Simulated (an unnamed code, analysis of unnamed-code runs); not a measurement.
**A hop of O in AlBO3 (R-3c), charge 0**

Aim: the barrier of one jump in AlBO3 (R-3c) at charge 0: V_O hop (2.7 Å). The model is a cell of 80 host atoms with 1 O taken out; O is the atom that moves.

Method: plane-wave PAW DFT, PBEsol; nudged elastic band between two relaxed defect structures, in the unnamed code.

**1. Starting point**

The cell holds 79 atoms: 16 Al, 16 B and 47 O. Its edges and angles: a = 10.516 Å, b = 10.516 Å, c = 10.516 Å, α = 50.4°, β = 50.4°, γ = 50.4°. It derives from AlBO3 (space group R-3c). Nearest the centre at fractional (0.548, 0.375, 0.452): O16 at 1.34 Å, Al70 at 1.38 Å, B52 at 1.99 Å, O49 at 2.16 Å, Al42 at 2.24 Å, O30 at 2.32 Å, O48 at 2.37 Å, B4 at 2.42 Å.

The cell's shortest repeat is 9.0 Å.

**2. Relaxation of the start point, charge 0**

The ends come first: from an unrelaxed start the top is counted from too high an energy, and the barrier comes out too low. Small random displacements break the symmetry of the ideal sites, so that the defect can distort if it gains by it.

Input file q0.start/input.yaml:

```yaml
crystal:
  lattice:
    - [4.47530425, 2.58381811, 9.15826506]
    - [-4.47530425, 2.58381811, 9.15826506]
    - [0.0, -5.16763623, 9.15826506]
  atoms:
    - { symbol: Al, position: [0.0, 0.0, 0.0] }
    - { symbol: Al, position: [0.25, 0.25, 0.25] }
    - { symbol: B, position: [0.125, 0.125, 0.125] }
    - { symbol: B, position: [0.375, 0.375, 0.375] }
    - { symbol: O, position: [0.125, 0.47063163, 0.27936837] }
    - { symbol: O, position: [0.47063163, 0.27936837, 0.125] }
    - { symbol: O, position: [0.22063163, 0.375, 0.02936837] }
    - { symbol: O, position: [0.375, 0.02936837, 0.22063163] }
    - { symbol: O, position: [0.02936837, 0.22063163, 0.375] }
    - { symbol: O, position: [0.27936837, 0.125, 0.47063163] }
    - { symbol: Al, position: [0.0, 0.0, 0.5] }
    - { symbol: Al, position: [0.25, 0.25, 0.75] }
    - { symbol: B, position: [0.125, 0.125, 0.625] }
    - { symbol: B, position: [0.375, 0.375, 0.875] }
    - { symbol: O, position: [0.125, 0.47063163, 0.77936837] }
    - { symbol: O, position: [0.47063163, 0.27936837, 0.625] }
    - { symbol: O, position: [0.22063163, 0.375, 0.52936837] }
    - { symbol: O, position: [0.375, 0.02936837, 0.72063163] }
    - { symbol: O, position: [0.02936837, 0.22063163, 0.875] }
    - { symbol: O, position: [0.27936837, 0.125, 0.97063163] }
    - { symbol: Al, position: [0.0, 0.5, 0.0] }
    - { symbol: Al, position: [0.25, 0.75, 0.25] }
    - { symbol: B, position: [0.125, 0.625, 0.125] }
    - { symbol: B, position: [0.375, 0.875, 0.375] }
    - { symbol: O, position: [0.125, 0.97063163, 0.27936837] }
    - { symbol: O, position: [0.47063163, 0.77936837, 0.125] }
    - { symbol: O, position: [0.22063163, 0.875, 0.02936837] }
    - { symbol: O, position: [0.375, 0.52936837, 0.22063163] }
    - { symbol: O, position: [0.02936837, 0.72063163, 0.375] }
    - { symbol: O, position: [0.27936837, 0.625, 0.47063163] }
    - { symbol: Al, position: [0.0, 0.5, 0.5] }
    - { symbol: Al, position: [0.25, 0.75, 0.75] }
    - { symbol: B, position: [0.125, 0.625, 0.625] }
    - { symbol: B, position: [0.375, 0.875, 0.875] }
    - { symbol: O, position: [0.125, 0.97063163, 0.77936837] }
    - { symbol: O, position: [0.47063163, 0.77936837, 0.625] }
    - { symbol: O, position: [0.22063163, 0.875, 0.52936837] }
    - { symbol: O, position: [0.375, 0.52936837, 0.72063163] }
    - { symbol: O, position: [0.02936837, 0.72063163, 0.875] }
    - { symbol: O, position: [0.27936837, 0.625, 0.97063163] }
    - { symbol: Al, position: [0.5, 0.0, 0.0] }
    - { symbol: Al, position: [0.75, 0.25, 0.25] }
    - { symbol: B, position: [0.625, 0.125, 0.125] }
    - { symbol: B, position: [0.875, 0.375, 0.375] }
    - { symbol: O, position: [0.97063163, 0.27936837, 0.125] }
    - { symbol: O, position: [0.72063163, 0.375, 0.02936837] }
    - { symbol: O, position: [0.875, 0.02936837, 0.22063163] }
    - { symbol: O, position: [0.52936837, 0.22063163, 0.375] }
    - { symbol: O, position: [0.77936837, 0.125, 0.47063163] }
    - { symbol: Al, position: [0.5, 0.0, 0.5] }
    - { symbol: Al, position: [0.75, 0.25, 0.75] }
    - { symbol: B, position: [0.625, 0.125, 0.625] }
    - { symbol: B, position: [0.875, 0.375, 0.875] }
    - { symbol: O, position: [0.625, 0.47063163, 0.77936837] }
    - { symbol: O, position: [0.97063163, 0.27936837, 0.625] }
    - { symbol: O, position: [0.72063163, 0.375, 0.52936837] }
    - { symbol: O, position: [0.875, 0.02936837, 0.72063163] }
    - { symbol: O, position: [0.52936837, 0.22063163, 0.875] }
    - { symbol: O, position: [0.77936837, 0.125, 0.97063163] }
    - { symbol: Al, position: [0.5, 0.5, 0.0] }
    - { symbol: Al, position: [0.75, 0.75, 0.25] }
    - { symbol: B, position: [0.625, 0.625, 0.125] }
    - { symbol: B, position: [0.875, 0.875, 0.375] }
    - { symbol: O, position: [0.625, 0.97063163, 0.27936837] }
    - { symbol: O, position: [0.97063163, 0.77936837, 0.125] }
    - { symbol: O, position: [0.72063163, 0.875, 0.02936837] }
    - { symbol: O, position: [0.875, 0.52936837, 0.22063163] }
    - { symbol: O, position: [0.52936837, 0.72063163, 0.375] }
    - { symbol: O, position: [0.77936837, 0.625, 0.47063163] }
    - { symbol: Al, position: [0.5, 0.5, 0.5] }
    - { symbol: Al, position: [0.75, 0.75, 0.75] }
    - { symbol: B, position: [0.625, 0.625, 0.625] }
    - { symbol: B, position: [0.875, 0.875, 0.875] }
    - { symbol: O, position: [0.625, 0.97063163, 0.77936837] }
    - { symbol: O, position: [0.97063163, 0.77936837, 0.625] }
    - { symbol: O, position: [0.72063163, 0.875, 0.52936837] }
    - { symbol: O, position: [0.875, 0.52936837, 0.72063163] }
    - { symbol: O, position: [0.52936837, 0.72063163, 0.875] }
    - { symbol: O, position: [0.77936837, 0.625, 0.97063163] }
basis:
  ecutwfc: 420
  xc_grid: 2
hamiltonian:
  xc: pbesol
kpoints:
  mp_grid: { grid: [1, 1, 1], shift: [0.25, 0.25, 0.25] }
scf:
  occupations: { method: fixed }
  max_iter: 150
output:
  forces: true
relax:
  f_tol: 0.02
  max_steps: 70
  random_displacement: { amplitude: 0.03, seed: 4867 }
```

Run with:

```sh
$ dft run input.yaml --threads 4 --pin off --max-ram 14131MiB --backend cpu --events-out ev --progress --plain --runs-dir out
```

Numbers of over 12 decimals in the logs are rounded to 6 here.

Log:

```text
[... repeated set-up lines and file paths are left out, and long positions are rounded to six places ...]
The last accepted step is kept in <dir> (removed where the run ends without a failure and the disk answers)
Engine: dft, aarch64-unknown-linux-gnu
Pseudopotentials: kind: paw
Pseudopotential: Al, paw, valence charge 3, recommended cutoff 420 eV (normal), Al.paw
Pseudopotential: B, paw, valence charge 3, recommended cutoff 420 eV (normal), B.paw
Pseudopotential: O, paw, valence charge 6, recommended cutoff 420 eV (normal), O.paw
Functional definition: PBEsol
  exchange = pbesol_x
  correlation = pbesol_c
Crystal: 79 atoms, lattice volume = 635.403 Å³
Basis set: ecut = 420 eV, 12439 PW (Γ), exchange–correlation on 144×144×144 points (8 copies of the dense FFT grid, shifted against one another)
Bands: 268, of which v1, the nominal top of the filled ones, is band 189 counted from 1 (188 counted from 0)
Symmetry: 1 space group operations
k-points: 1
Non-local potential: Al, projectors of the file, l = 0: 2, l = 1: 2, l = 2: 1
Non-local potential: B, projectors of the file, l = 0: 2, l = 1: 2, l = 2: 1
Non-local potential: O, projectors of the file, l = 0: 2, l = 1: 2, l = 2: 1
PAW form: soft (Blöchl's): semilocal exchange-correlation on the pseudo side does not see the compensation charge
PAW frozen core: Al, regenerated for the run's functional, and the local potential with it (the file was generated under x = pbe(κ = 0.804, μ = 0.219515), c = pbe(β = 0.066725))
PAW frozen core: B, regenerated for the run's functional, and the local potential with it (the file was generated under x = pbe(κ = 0.804, μ = 0.219515), c = pbe(β = 0.066725))
PAW frozen core: O, regenerated for the run's functional, and the local potential with it (the file was generated under x = pbe(κ = 0.804, μ = 0.219515), c = pbe(β = 0.066725))
PAW one-centre angular grid: Al, 110 points (default); XC on 64 Gauss nodes
PAW one-centre angular grid: B, 110 points (default); XC on 64 Gauss nodes
PAW one-centre angular grid: O, 110 points (default); XC on 64 Gauss nodes
Initial density: superposition of atomic densities (neutral atoms: chi_scale 0, normalization atom), corrected by the library's trained network
Initial wavefunctions: pseudopotential atomic-orbital guess
Functional: x = pbesol(κ = 0.804, μ = 0.123457), c = pbesol(β = 0.046)
SCF iter   1: F=—  HF=-37289.662320 eV  |F-HF|=—  |Δ(HF+E_count)|=         —  Δρ=1.43e-2  dr2=1.01e0  ethr=1.77e-3  ⟨swp⟩=5.0  Hψ=849  notcnv=0  defer=76
preconditioner: auto → Resta (q_TF=auto, 2.502 Å⁻¹)  ε∞=3.6  [insulator: Δε(μ)=3.828 eV  Ē_g=17.636 eV  n_scr=180 (ndim 8)  ℏωp=28.6 eV  f_vac=0.000  ε∞_Penn≈3.6]
SCF iter   2: F=—  HF=-37289.350184 eV  |F-HF|=—  |Δ(HF+E_count)|=   3.12e-1  Δρ=2.36e-3  dr2=4.37e-2  ethr=2.68e-4  ⟨swp⟩=2.0  Hψ=420  notcnv=0  defer=77
SCF iter   3: F=—  HF=-37289.343728 eV  |F-HF|=—  |Δ(HF+E_count)|=   6.46e-3  Δρ=1.25e-3  dr2=1.17e-2  ethr=1.16e-5  ⟨swp⟩=4.0  Hψ=388  notcnv=0  defer=53
automatic band count: iteration 3 solves 244 bands in place of 268: the levels show a gap, and the empty bands left out lie too high to hold charge; the band table lists the bands solved (type scf.n_extra_bands for more)
SCF iter   4: F=—  HF=-37289.341365 eV  |F-HF|=—  |Δ(HF+E_count)|=   2.36e-3  Δρ=2.17e-4  dr2=3.25e-4  ethr=3.08e-6  ⟨swp⟩=3.0  Hψ=339  notcnv=0  defer=53
SCF iter   5: F=—  HF=-37289.341030 eV  |F-HF|=—  |Δ(HF+E_count)|=   3.35e-4  Δρ=1.70e-4  dr2=1.29e-4  ethr=8.60e-8  ⟨swp⟩=2.0  Hψ=420  notcnv=0  defer=53
SCF iter   6: F=-37289.340996 eV  HF=-37289.340996 eV  |F-HF|=6.83e-7  |Δ(HF+E_count)|=   3.36e-5  Δρ=2.69e-5  dr2=3.46e-6  ethr=2.65e-9  ⟨swp⟩=3.0  Hψ=985  notcnv=0
SCF 1 converged in 6 iterations: F = -37289.340996 eV  dr2 = 3.46e-6
  greatest PAW one-centre occupation: 0.862 electrons in one spin orbital (limit 2), on the O atom at site 67 (counted from 0), in its partial waves of l = 0
relax step   1: F+E_penalty+E_count = -37289.34099578 eV  Δ(F+E_penalty+E_count) = +0.000e0 eV  max|allowed force component| = 2.071e0 eV/Å  Δτ_max = 0.0000 Å  (6 SCF iters, dr2 threshold 1.00e-5 eV, accepted)
[... the SCF cycles and remarks between the steps are left out from here to the last step ...]
relax step   2: F+E_penalty+E_count = -37290.16688877 eV  Δ(F+E_penalty+E_count) = -8.259e-1 eV  max|allowed force component| = 1.096e0 eV/Å  Δτ_max = 0.0974 Å  (5 SCF iters, dr2 threshold 1.00e-4 eV, accepted)
relax step   3: F+E_penalty+E_count = -37290.46343607 eV  Δ(F+E_penalty+E_count) = -2.965e-1 eV  max|allowed force component| = 1.209e-1 eV/Å  Δτ_max = 0.0408 Å  (5 SCF iters, dr2 threshold 7.50e-5 eV, accepted)
relax step   4: F+E_penalty+E_count = -37290.47076300 eV  Δ(F+E_penalty+E_count) = -7.327e-3 eV  max|allowed force component| = 5.494e-2 eV/Å  Δτ_max = 0.0155 Å  (6 SCF iters, dr2 threshold 9.13e-7 eV, accepted)
SCF iter   1: F=—  HF=-37290.472455 eV  |F-HF|=—  |Δ(HF+E_count)|=         —  Δρ=4.28e-4  dr2=9.37e-4  ethr=2.37e-6  ⟨swp⟩=3.0  Hψ=452  notcnv=0  defer=53
automatic band count: iteration 1 solves 244 bands in place of 268: the levels show a gap, and the empty bands left out lie too high to hold charge; the band table lists the bands solved (type scf.n_extra_bands for more)
SCF iter   2: F=—  HF=-37290.472242 eV  |F-HF|=—  |Δ(HF+E_count)|=   2.12e-4  Δρ=2.20e-4  dr2=2.35e-4  ethr=2.48e-7  ⟨swp⟩=3.0  Hψ=395  notcnv=0  defer=52
SCF iter   3: F=—  HF=-37290.472171 eV  |F-HF|=—  |Δ(HF+E_count)|=   7.17e-5  Δρ=5.54e-5  dr2=1.44e-5  ethr=6.21e-8  ⟨swp⟩=2.0  Hψ=341  notcnv=0  defer=46
SCF iter   4: F=—  HF=-37290.471868 eV  |F-HF|=—  |Δ(HF+E_count)|=   3.02e-4  Δρ=1.61e-5  dr2=1.47e-6  ethr=3.82e-9  ⟨swp⟩=2.0  Hψ=376  notcnv=0  defer=46
SCF iter   5: F=—  HF=-37290.471868 eV  |F-HF|=—  |Δ(HF+E_count)|=   2.48e-7  Δρ=4.32e-6  dr2=1.07e-7  ethr=3.89e-10  ⟨swp⟩=2.0  Hψ=372  notcnv=0  defer=46
SCF iter   6: F=-37290.471868 eV  HF=-37290.471868 eV  |F-HF|=1.24e-8  |Δ(HF+E_count)|=   1.61e-8  Δρ=1.95e-6  dr2=1.85e-8  ethr=2.65e-11  ⟨swp⟩=4.0  Hψ=691  notcnv=0
SCF 5 converged in 6 iterations: F = -37290.471868 eV  dr2 = 1.85e-8
relax step   5: F+E_penalty+E_count = -37290.47186795 eV  Δ(F+E_penalty+E_count) = -1.105e-3 eV  max|allowed force component| = 9.271e-3 eV/Å  Δτ_max = 0.0064 Å  (6 SCF iters, accepted)
SCF converged after 6 iterations
Free energy (F): -37290.471868 eV
Harris-Foulkes:  -37290.471868 eV  (|F-HF|=1.24e-8)
Internal energy: -37290.471868 eV  (E = F + TS)
E sigma→0 (E₀):  -37290.471868 eV
Fermi energy:    8.582551 eV
--- Per-component energies (eV) ---
  E_band       = -64.903087
  E_kinetic    = 9552.026650
  E_local      = -16567.335245  (includes V_loc(G=0)·N_el)
  E_nonlocal   = 2611.637626
  E_hartree    = 5835.651879
  E_xc         = -4593.587194
  E_vxc        = -5509.089007  (∫ρ·V_xc dr)
  E_paw        = -15680.875315  (= ΣΔE_a)
  E_vpaw       = -1823.566893  (= ΣTr[D̂ρ^β])
  E_aug_tail   = 0.119732  (compensation charges beyond the density's cutoff)
  E_ewald      = -18450.310131
  E_core_change = 2.200131  (= ΣΔE_core)
  E_smearing   = -0.000000  (= −TS)
  E_closure    = -0.000000  (closes the sum)
  Σ components = -37290.471868   (vs F -37290.471868, Δ=0.00e0)
--- Forces (eV/Å), atoms counted from 1 ---
  atom   1  Al    -0.00072013    -0.00160504    -0.00816594
  atom   2  Al    -0.00247975    -0.00308096    -0.00214789
  [... 1 atom left out ...]
  atom   4  B      0.00304878     0.00127194    -0.00301241
  [... 11 atoms left out ...]
  atom  16  O      0.00409313     0.00218082    -0.00396406
  [... 13 atoms left out ...]
  atom  30  O      0.00109871     0.00001421    -0.00354035
  [... 11 atoms left out ...]
  atom  42  Al     0.00202985     0.00200955    -0.00043248
  [... 5 atoms left out ...]
  atom  48  O     -0.00210718     0.00288404     0.00718071
  atom  49  O     -0.00195465    -0.00169927    -0.00075473
  [... 2 atoms left out ...]
  atom  52  B      0.00163221    -0.00115778    -0.00177643
  [... 3 atoms left out ...]
  atom  56  O     -0.00409800     0.00140099    -0.00798135
  [... 5 atoms left out ...]
  atom  62  B     -0.00338890     0.00483414    -0.00384761
  [... 7 atoms left out ...]
  atom  70  Al    -0.00220031    -0.00090649     0.00419861
  [... 9 atoms left out ...]
  max |Σ_I F_I| component: 1.31e-5 eV/Å
--- Relaxed structure (5 steps of the walk, 5 accepted, 0 SCFs on fresh bases) ---
  F+E_penalty+E_count = -37290.47186795 eV   max|allowed force component| = 9.271e-3 eV/Å
  atoms:
    - { symbol: Al, position: [-0.000296, 0.000185, 0.000295] }
    - { symbol: Al, position: [0.250194, 0.250393, 0.249120] }
    [... 1 atom left out ...]
    - { symbol: B, position: [0.374713, 0.375216, 0.375333] }
    [... 11 atoms left out ...]
    - { symbol: O, position: [0.471307, 0.281920, 0.621021] }
    [... 13 atoms left out ...]
    - { symbol: O, position: [0.279654, 0.624850, 0.470344] }
    [... 11 atoms left out ...]
    - { symbol: Al, position: [0.748121, 0.255289, 0.246195] }
    [... 5 atoms left out ...]
    - { symbol: O, position: [0.529667, 0.221641, 0.374613] }
    - { symbol: O, position: [0.778439, 0.129080, 0.468150] }
    [... 2 atoms left out ...]
    - { symbol: B, position: [0.624879, 0.126776, 0.623309] }
    [... 3 atoms left out ...]
    - { symbol: O, position: [0.720134, 0.375436, 0.528395] }
    [... 5 atoms left out ...]
    - { symbol: B, position: [0.624865, 0.607417, 0.142762] }
    [... 7 atoms left out ...]
    - { symbol: Al, position: [0.501710, 0.503874, 0.494641] }
    [... 9 atoms left out ...]
```

Elapsed: 23 s, on 4 threads of Arm Neoverse V2, shared host; peak memory 1.1 GiB.

The steps of the relaxation:

```
step  energy less that of the first step (eV)  largest force component (eV/Å)
   1                                   0.0000                          2.0712
   2                                  -0.8259                          1.0957
   3                                  -1.1224                          0.1209
   4                                  -1.1298                          0.0549
   5                                  -1.1309                          0.0093
```

The atoms that moved most (Å, from the sites as typed, ahead of the random displacement):

```
atom      dx      dy      dz  length
 B62   0.078  -0.136   0.001   0.157
 O79   0.009  -0.071   0.010   0.073
 O26   0.057  -0.043  -0.009   0.072
Al70  -0.010   0.044   0.003   0.045
Al42  -0.032   0.030  -0.003   0.044
 O49  -0.023   0.023   0.007   0.033
 O16  -0.009   0.031  -0.006   0.032
 O68  -0.006   0.002   0.030   0.030
```

Neighbours of O16 at the end:

```
atom  distance (Å)
 B52         1.382
Al12         1.940
Al70         1.941
 O49         2.377
 O74         2.407
 O48         2.658
 O30         2.663
 O15         2.689
 O58         2.692
 O20         2.721
  B4         2.741
```

Numbers from this step:

| Quantity | Value |
| --- | --- |
| free energy | -37290.4719 eV |
| r.m.s. move of the farther half of the atoms | 0.008825 Å |
| largest move from the ideal geometry of this structure, a common shift of the far atoms taken out | 0.1562 Å |

The relaxation gained 1.131 eV and ended with a largest force component of 0.0093 eV/Å.

[end of part 1 of 4]

[Logs are printed without paths, hosts, clocks, repeated set-up lines and the standing remarks that a program may print on its own settings, such as how far it seeks lower states.]

[Hosts, paths, dates, database ids (printed as entryN), source tags and the programs' standing remarks are cut or masked in the printed files.]
